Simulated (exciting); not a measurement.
# Tl L₃-edge absorption of TlBr, all-electron BSE

Wanted: the near-edge spectrum and the bound core excitons at the Tl L₃ edge of TlBr.

Calculated with exciting sodium; X-ray absorption, core-level Bethe-Salpeter equation, exchange and statically screened direct term, Tamm-Dancoff, all-electron LAPW+lo LDA.

This is a report of a sequence of runs, with most program output left out.

**1. The structure**

The structure is cubic, space group Fm-3m (No. 225). Conventional cell: a = 6.684 Å, b = 6.684 Å, c = 6.684 Å, α = 90.00°, β = 90.00°, γ = 90.00°. Nearest to Tl lie 6 Br at 3.34 Å. Nearest to Br lie 6 Tl at 3.34 Å. Farther neighbours and most contacts between anions are not listed.

Coordinates:

```xyz
2
Lattice="0.0000 3.3420 3.3420 3.3420 0.0000 3.3420 3.3420 3.3420 0.0000" Properties=species:S:1:pos:R:3 pbc="T T T"
Tl    0.0000    0.0000    0.0000
Br    3.3420    3.3420    3.3420
```

Differences between curves are given as r.m.s. difference over r.m.s. height.

**2. Ground state**

The species files are the program's own, with muffin-tin radii set in the input.

input.xml

```
<input>
  <title>TlBr</title>
  <structure speciespath="." autormt="false" epslat="1.0e-5">
    <crystal>
      <basevect>0.0000000000 6.3155436289 6.3155436289</basevect>
      <basevect>6.3155436289 0.0000000000 6.3155436289</basevect>
      <basevect>6.3155436289 6.3155436289 0.0000000000</basevect>
    </crystal>
    <species speciesfile="Tl.xml" rmt="2.300">
      <atom coord="0.0000000000 0.0000000000 0.0000000000"/>
    </species>
    <species speciesfile="Br.xml" rmt="2.300">
      <atom coord="0.5000000000 0.5000000000 0.5000000000"/>
    </species>
  </structure>
  <groundstate do="fromscratch" xctype="LDA_PW" ngridk="4 4 4" rgkmax="7" gmaxvr="14" nempty="8" swidth="0.001" maxscl="100" epsengy="1e-5"/>
</input>
```

On the command line:

```bash
OMP_NUM_THREADS=1 mpirun -n 4 exciting
```

The job ended after 22 s (4 MPI ranks of Arm Neoverse V2, shared host).

The warnings file holds hints only, no warning.

The mesh shows a gap of 1.96 eV. Core levels (Dirac, from the valence top):

```csv
atom,level,energy (eV)
Tl,3s1/2,-3621.8
Tl,3p1/2,-3347.9
Tl,3p3/2,-2889.2
Tl,3d3/2,-2436.4
Tl,3d5/2,-2338.4
Tl,4s1/2,-803.5
Tl,4p1/2,-685.6
Tl,4p3/2,-573.8
Tl,4d3/2,-381.2
Tl,4d5/2,-360.3
Tl,4f5/2,-111.4
Tl,4f7/2,-106.8
Tl,5s1/2,-125.4
```

**3. A richer basis for the empty states**

Each species file gets more local orbitals, built from u and its energy derivative at 0.15 Ha and u at 0.9 Ha.

input.xml is that of step 2.

SPECIES.xml, added lines

```
<lo l="L">  <!-- L = 0, 1, 2, and 3 from Cs on -->
  <wf matchingOrder="0" trialEnergy="0.1500" searchE="false"/>
  <wf matchingOrder="1" trialEnergy="0.1500" searchE="false"/>
  <wf matchingOrder="0" trialEnergy="0.9000" searchE="false"/>
</lo>
```

On the command line:

```bash
OMP_NUM_THREADS=1 mpirun -n 4 exciting
```

Wall time 26 s (4 MPI ranks).

Against the first ground state the total energy moves by -4 meV an atom and the gap by 0.00 eV.

**4. Screening, kernels and BSE for Tl atom 1**

The absorber has 6 Br at 3.34 Å (octahedral, site symmetry m-3m).

Edit input.xml of step 3 so:

```diff
@@ -15,3 +15,19 @@
   </structure>
-  <groundstate do="fromscratch" xctype="LDA_PW" ngridk="4 4 4" rgkmax="7" gmaxvr="14" nempty="8" swidth="0.001" maxscl="100" epsengy="1e-5"/>
+  <groundstate do="skip" xctype="LDA_PW" ngridk="4 4 4" rgkmax="7" gmaxvr="14" nempty="8" swidth="0.001" maxscl="100" epsengy="1e-5"/>
+  <xs xstype="BSE" ngridk="4 4 4" ngridq="4 4 4" vkloff="0.097 0.273 0.493" rgkmax="7" nempty="31" gqmax="3" lmaxapwwf="5" lmaxemat="3" broad="0.10400" tevout="true">
+    <energywindow intv="459.824 461.440" points="439"/>
+    <screening screentype="full" nempty="53"/>
+    <BSE xas="true" xasspecies="1" xasatom="1" xasedge="L3" bsetype="singlet" nstlxas="1 27"/>
+    <qpointset>
+      <qpoint>0 0 0</qpoint>
+    </qpointset>
+    <plan>
+      <doonly task="xsgeneigvec"/>
+      <doonly task="writepmatxs"/>
+      <doonly task="scrgeneigvec"/>
+      <doonly task="scrwritepmat"/>
+      <doonly task="screen"/>
+      <doonly task="scrcoulint"/>
+    </plan>
+  </xs>
 </input>
```

input.xml for the exchange start (cutoff and plan only)

```
  gqmax="2"
  <plan>
    <doonly task="exccoulint"/>
  </plan>
```

input.xml for the last start (plan only)

```
  <plan>
    <doonly task="bse"/>
  </plan>
```

On the command line:

```bash
OMP_NUM_THREADS=1 mpirun -n 4 exciting
OMP_NUM_THREADS=1 mpirun -n 4 exciting
OMP_NUM_THREADS=4 exciting
```

The job ended after 22 min (4 MPI ranks).

Wall time by task: xsgeneigvec 8.5 s, writepmatxs 9.7 s, scrgeneigvec 3.4 s, scrwritepmat 2.5 s, screen 69 s, scrcoulint 6.9 min, exccoulint 10 min, bse 3 min.

The Tl L₃ spectrum of Tl atom 1 (energy from the Kohn–Sham onset, core level to the lowest empty state found on the meshes used, 12524.43 eV; the ground-state mesh sets it, and the shifted mesh has its lowest transition 0.32 eV above it; Im ε scaled to the maximum of the singlet run; cut below the end of the band set):

```
E (eV)  Im ε
 -11.5  0.04
 -11.0  0.04
 -10.5  0.05
 -10.0  0.05
  -9.5  0.05
  -9.0  0.05
  -8.5  0.06
  -8.0  0.06
  -7.5  0.07
  -7.0  0.07
  -6.5  0.07
  -6.0  0.08
  -5.5  0.09
  -5.0  0.09
  -4.5  0.10
  -4.0  0.11
  -3.5  0.12
  -3.0  0.13
  -2.5  0.15
  -2.0  0.16
  -1.5  0.18
  -1.0  0.20
  -0.5  0.23
   0.0  0.26
   0.5  0.30
   1.0  0.34
   1.5  0.38
   2.0  0.43
   2.5  0.48
   3.0  0.54
   3.5  0.59
   4.0  0.65
   4.5  0.71
   5.0  0.77
   5.5  0.83
   6.0  0.88
   6.5  0.92
   7.0  0.96
   7.5  0.99
   8.0  1.00
   8.5  1.00
   9.0  0.98
   9.5  0.97
  10.0  0.95
  10.5  0.94
  11.0  0.93
  11.5  0.92
  12.0  0.92
  12.5  0.91
  13.0  0.91
  13.5  0.90
  14.0  0.90
  14.5  0.90
  15.0  0.90
  15.5  0.88
  16.0  0.86
  16.5  0.84
  17.0  0.80
  17.5  0.77
  18.0  0.74
  18.5  0.70
  19.0  0.67
  19.5  0.64
  20.0  0.61
  20.5  0.58
  21.0  0.55
```

Maxima (height): 8.1 eV (1.00).

The Hamiltonian has 6912 rows. The lowest groups of eigenvalues and the brightest ones, on the scale above (the program counts from the shifted mesh's onset, 0.32 eV higher). Core spinors bring spin-forbidden partners, so dark means forbidden by spin or by symmetry, and the shifted mesh splits states that symmetry would keep together:

| energy (eV) | states within 10 meV | relative strength |
| --- | --- | --- |
| -0.848 | 4 | dark |
| -0.836 | 4 | 1.7e-4 |
| -0.822 | 4 | dark |
| -0.061 | 4 | 3.8e-4 |
| -0.010 | 4 | 0.022 |
| 0.038 | 4 | 0.0091 |
| 1.933 | 12 | 0.11 |
| 4.053 | 4 | 0.76 |
| 4.094 | 4 | 0.55 |
| 4.462 | 4 | 0.54 |
| 5.033 | 4 | 0.61 |
| 7.574 | 8 | 1.00 |
| 7.603 | 8 | 0.66 |
| 11.696 | 8 | 0.52 |

**5. Independent particles**

Edit input.xml of step 4 so:

```diff
@@ -19,3 +19,3 @@
     <screening screentype="full" nempty="53"/>
-    <BSE xas="true" xasspecies="1" xasatom="1" xasedge="L3" bsetype="singlet" nstlxas="1 27"/>
+    <BSE xas="true" xasspecies="1" xasatom="1" xasedge="L3" bsetype="IP" nstlxas="1 27"/>
     <qpointset>
@@ -24,8 +24,3 @@
     <plan>
-      <doonly task="xsgeneigvec"/>
-      <doonly task="writepmatxs"/>
-      <doonly task="scrgeneigvec"/>
-      <doonly task="scrwritepmat"/>
-      <doonly task="screen"/>
-      <doonly task="scrcoulint"/>
+      <doonly task="bse"/>
     </plan>
```

On the command line:

```bash
OMP_NUM_THREADS=4 exciting
```

It took 3 s on 4 threads.

Maxima (height): 17.0 eV (1.02). The spectrum differs from the singlet run by 30 % r.m.s. Moving the earlier curve by +3.7 eV leaves 9 %. The highest maximum lies at 17.0 eV (1.02), against 8.1 eV (1.00).

**6. Exchange alone**

Edit input.xml of step 5 so:

```diff
@@ -19,3 +19,3 @@
     <screening screentype="full" nempty="53"/>
-    <BSE xas="true" xasspecies="1" xasatom="1" xasedge="L3" bsetype="IP" nstlxas="1 27"/>
+    <BSE xas="true" xasspecies="1" xasatom="1" xasedge="L3" bsetype="RPA" nstlxas="1 27"/>
     <qpointset>
```

On the command line:

```bash
OMP_NUM_THREADS=4 exciting
```

Wall time 3.3 min (4 threads).

Maxima (height): 17.0 eV (1.02). The spectrum is that of the independent-particle run within 1 %.

**7. Local-field cutoff**

Changed against the first singlet run: cutoff of the screened term (bohr⁻¹) from 3 to 1.5 and cutoff of the exchange term (bohr⁻¹) from 2 to 1.5.

Edit input.xml of step 6 so:

```diff
@@ -16,6 +16,6 @@
   <groundstate do="skip" xctype="LDA_PW" ngridk="4 4 4" rgkmax="7" gmaxvr="14" nempty="8" swidth="0.001" maxscl="100" epsengy="1e-5"/>
-  <xs xstype="BSE" ngridk="4 4 4" ngridq="4 4 4" vkloff="0.097 0.273 0.493" rgkmax="7" nempty="31" gqmax="3" lmaxapwwf="5" lmaxemat="3" broad="0.10400" tevout="true">
+  <xs xstype="BSE" ngridk="4 4 4" ngridq="4 4 4" vkloff="0.097 0.273 0.493" rgkmax="7" nempty="31" gqmax="1.5" lmaxapwwf="5" lmaxemat="3" broad="0.10400" tevout="true">
     <energywindow intv="459.824 461.440" points="439"/>
     <screening screentype="full" nempty="53"/>
-    <BSE xas="true" xasspecies="1" xasatom="1" xasedge="L3" bsetype="RPA" nstlxas="1 27"/>
+    <BSE xas="true" xasspecies="1" xasatom="1" xasedge="L3" bsetype="singlet" nstlxas="1 27"/>
     <qpointset>
@@ -24,3 +24,6 @@
     <plan>
-      <doonly task="bse"/>
+      <doonly task="xsgeneigvec"/>
+      <doonly task="screen"/>
+      <doonly task="scrcoulint"/>
+      <doonly task="exccoulint"/>
     </plan>
```

input.xml for the last start (plan only)

```
  <plan>
    <doonly task="bse"/>
  </plan>
```

On the command line:

```bash
OMP_NUM_THREADS=1 mpirun -n 4 exciting
OMP_NUM_THREADS=4 exciting
```

Run time: 12 min. Hardware: 4 MPI ranks.

These settings are cheaper. The spectrum differs from the singlet run by 4 % r.m.s. The highest maximum lies at 8.5 eV (0.99), against 8.1 eV (1.00). The first bright state moves from 1.93 to 0.33 eV. The kernels miss the short-range part of the Coulomb interaction, its components above their cutoff.

| E (eV) | first run | this run |
| --- | --- | --- |
| -11.0 | 0.04 | 0.04 |
| -10.0 | 0.05 | 0.05 |
| -9.0 | 0.05 | 0.05 |
| -8.0 | 0.06 | 0.06 |
| -7.0 | 0.07 | 0.07 |
| -6.0 | 0.08 | 0.08 |
| -5.0 | 0.09 | 0.09 |
| -4.0 | 0.11 | 0.10 |
| -3.0 | 0.13 | 0.12 |
| -2.0 | 0.16 | 0.15 |
| -1.0 | 0.20 | 0.19 |
| 0.0 | 0.26 | 0.24 |
| 1.0 | 0.34 | 0.31 |
| 2.0 | 0.43 | 0.39 |
| 3.0 | 0.54 | 0.49 |
| 4.0 | 0.65 | 0.60 |
| 5.0 | 0.77 | 0.72 |
| 6.0 | 0.88 | 0.83 |
| 7.0 | 0.96 | 0.92 |
| 8.0 | 1.00 | 0.98 |
| 9.0 | 0.98 | 0.99 |
| 10.0 | 0.95 | 0.97 |
| 11.0 | 0.93 | 0.95 |
| 12.0 | 0.92 | 0.94 |
| 13.0 | 0.91 | 0.93 |
| 14.0 | 0.90 | 0.93 |
| 15.0 | 0.90 | 0.93 |
| 16.0 | 0.86 | 0.90 |
| 17.0 | 0.80 | 0.84 |
| 18.0 | 0.74 | 0.77 |
| 19.0 | 0.67 | 0.70 |
| 20.0 | 0.61 | 0.64 |
| 21.0 | 0.55 | 0.57 |

**8. Coarser mesh**

Changed against the first singlet run: k mesh from 4×4×4 to 2×2×2.

Edit input.xml of step 7 so:

```diff
@@ -16,3 +16,3 @@
   <groundstate do="skip" xctype="LDA_PW" ngridk="4 4 4" rgkmax="7" gmaxvr="14" nempty="8" swidth="0.001" maxscl="100" epsengy="1e-5"/>
-  <xs xstype="BSE" ngridk="4 4 4" ngridq="4 4 4" vkloff="0.097 0.273 0.493" rgkmax="7" nempty="31" gqmax="1.5" lmaxapwwf="5" lmaxemat="3" broad="0.10400" tevout="true">
+  <xs xstype="BSE" ngridk="2 2 2" ngridq="2 2 2" vkloff="0.097 0.273 0.493" rgkmax="7" nempty="31" gqmax="3" lmaxapwwf="5" lmaxemat="3" broad="0.10400" tevout="true">
     <energywindow intv="459.824 461.440" points="439"/>
@@ -25,5 +25,7 @@
       <doonly task="xsgeneigvec"/>
+      <doonly task="writepmatxs"/>
+      <doonly task="scrgeneigvec"/>
+      <doonly task="scrwritepmat"/>
       <doonly task="screen"/>
       <doonly task="scrcoulint"/>
-      <doonly task="exccoulint"/>
     </plan>
```

input.xml for the exchange start (cutoff and plan only)

```
  gqmax="2"
  <plan>
    <doonly task="exccoulint"/>
  </plan>
```

input.xml for the last start (plan only)

```
  <plan>
    <doonly task="bse"/>
  </plan>
```

On the command line:

```bash
OMP_NUM_THREADS=1 mpirun -n 4 exciting
OMP_NUM_THREADS=1 mpirun -n 4 exciting
OMP_NUM_THREADS=4 exciting
```

Elapsed: 1.9 min, on 4 MPI ranks.

Wall time by task: xsgeneigvec 5.3 s, writepmatxs 3.1 s, scrgeneigvec 2.2 s, scrwritepmat 2.2 s, screen 7.7 s, scrcoulint 8.8 s, exccoulint 83 s, bse 2.3 s.

These settings are cheaper. The spectrum differs from the singlet run by 1 % r.m.s. The first bright state moves from 1.93 to 1.51 eV. The lowest bare transition of this run lies at 0.89 eV, against 0.32. A coarse mesh samples few band energies, and it inflates the long-range part of the attraction.

```csv
E (eV),first run,this run
-11.0,0.04,0.04
-10.0,0.05,0.05
-9.0,0.05,0.05
-8.0,0.06,0.06
-7.0,0.07,0.07
-6.0,0.08,0.08
-5.0,0.09,0.09
-4.0,0.11,0.11
-3.0,0.13,0.13
-2.0,0.16,0.16
-1.0,0.20,0.20
0.0,0.26,0.26
1.0,0.34,0.33
2.0,0.43,0.42
3.0,0.54,0.52
4.0,0.65,0.65
5.0,0.77,0.77
6.0,0.88,0.87
7.0,0.96,0.96
8.0,1.00,1.00
9.0,0.98,0.99
10.0,0.95,0.96
11.0,0.93,0.94
12.0,0.92,0.92
13.0,0.91,0.90
14.0,0.90,0.90
15.0,0.90,0.90
16.0,0.86,0.87
17.0,0.80,0.82
18.0,0.74,0.76
19.0,0.67,0.69
20.0,0.61,0.63
21.0,0.55,0.57
```

**9. The levels of theory side by side**

| level | curve passes 0.15 (eV) | highest maximum (eV) | its height |
| --- | --- | --- | --- |
| IP | 0.2 | 17.0 | 1.02 |
| RPA | 0.2 | 17.0 | 1.02 |
| singlet | -2.4 | 8.1 | 1.00 |

| E (eV) | IP | RPA | singlet |
| --- | --- | --- | --- |
| -11.0 | 0.03 | 0.03 | 0.04 |
| -10.0 | 0.04 | 0.04 | 0.05 |
| -9.0 | 0.04 | 0.04 | 0.05 |
| -8.0 | 0.04 | 0.04 | 0.06 |
| -7.0 | 0.05 | 0.05 | 0.07 |
| -6.0 | 0.05 | 0.05 | 0.08 |
| -5.0 | 0.06 | 0.06 | 0.09 |
| -4.0 | 0.07 | 0.07 | 0.11 |
| -3.0 | 0.08 | 0.08 | 0.13 |
| -2.0 | 0.10 | 0.10 | 0.16 |
| -1.0 | 0.12 | 0.12 | 0.20 |
| 0.0 | 0.14 | 0.14 | 0.26 |
| 1.0 | 0.18 | 0.18 | 0.34 |
| 2.0 | 0.22 | 0.22 | 0.43 |
| 3.0 | 0.27 | 0.27 | 0.54 |
| 4.0 | 0.34 | 0.34 | 0.65 |
| 5.0 | 0.42 | 0.42 | 0.77 |
| 6.0 | 0.51 | 0.51 | 0.88 |
| 7.0 | 0.60 | 0.60 | 0.96 |
| 8.0 | 0.69 | 0.69 | 1.00 |
| 9.0 | 0.77 | 0.77 | 0.98 |
| 10.0 | 0.82 | 0.82 | 0.95 |
| 11.0 | 0.86 | 0.86 | 0.93 |
| 12.0 | 0.88 | 0.88 | 0.92 |
| 13.0 | 0.90 | 0.90 | 0.91 |
| 14.0 | 0.92 | 0.92 | 0.90 |
| 15.0 | 0.96 | 0.96 | 0.90 |
| 16.0 | 1.00 | 1.00 | 0.86 |
| 17.0 | 1.02 | 1.02 | 0.80 |
| 18.0 | 1.01 | 1.01 | 0.74 |
| 19.0 | 0.96 | 0.96 | 0.67 |
| 20.0 | 0.91 | 0.91 | 0.61 |
| 21.0 | 0.85 | 0.85 | 0.55 |

**10. Summary of results**

- absorber and edge: Tl L₃, atom 1
- surroundings: 6 Br at 3.34 Å (octahedral, site symmetry m-3m)
- first bright state: 1.93 eV from the Kohn–Sham onset, on this mesh
- highest maximum: 8.1 eV
- cost of the BSE run: 22 min on 4 MPI ranks of Arm Neoverse V2, shared host; the last task ran on as many threads

Is a core exciton bound? No bright one: the first bright state (over 5 % of the brightest) lies at 1.93 eV from the Kohn–Sham onset and at 1.61 eV from the lowest bare transition of its own mesh; weaker or dark states reach down to -0.85 eV. Exchange alone changes the independent-particle spectrum by 0.0 % r.m.s. A mesh of 64 points doesn't converge binding energies, and fine structure above the first lines is partly noise of the mesh. The kernel cutoff is low for a compact core orbital, so the effect of exchange is a lower bound. The zero comes from the unshifted 4×4×4 ground-state mesh; it is exact only where the band minimum lies on that mesh. The conduction states carry no spin here, so the exchange coupling to the spinor core hole is only partly held. This core level is treated alone, with no coupling to its spin–orbit partner. The Kohn–Sham onset, 12524 eV, is no photon energy (tabulated edge of the element: 12658 eV): the scale needs a rigid shift. Bands and screening come from semilocal DFT, whose small gap overscreens. Vibrations and energy-dependent lifetimes are left out. The structure is a Materials Project entry, computed there, and may be a hypothetical form.

[Logs are printed without paths, hosts, clocks, repeated set-up lines and the standing remarks that a program may print on its own settings, such as how far it seeks lower states.]

[Hosts, paths, dates, database ids (printed as entryN), source tags and the programs' standing remarks are cut or masked in the printed files.]
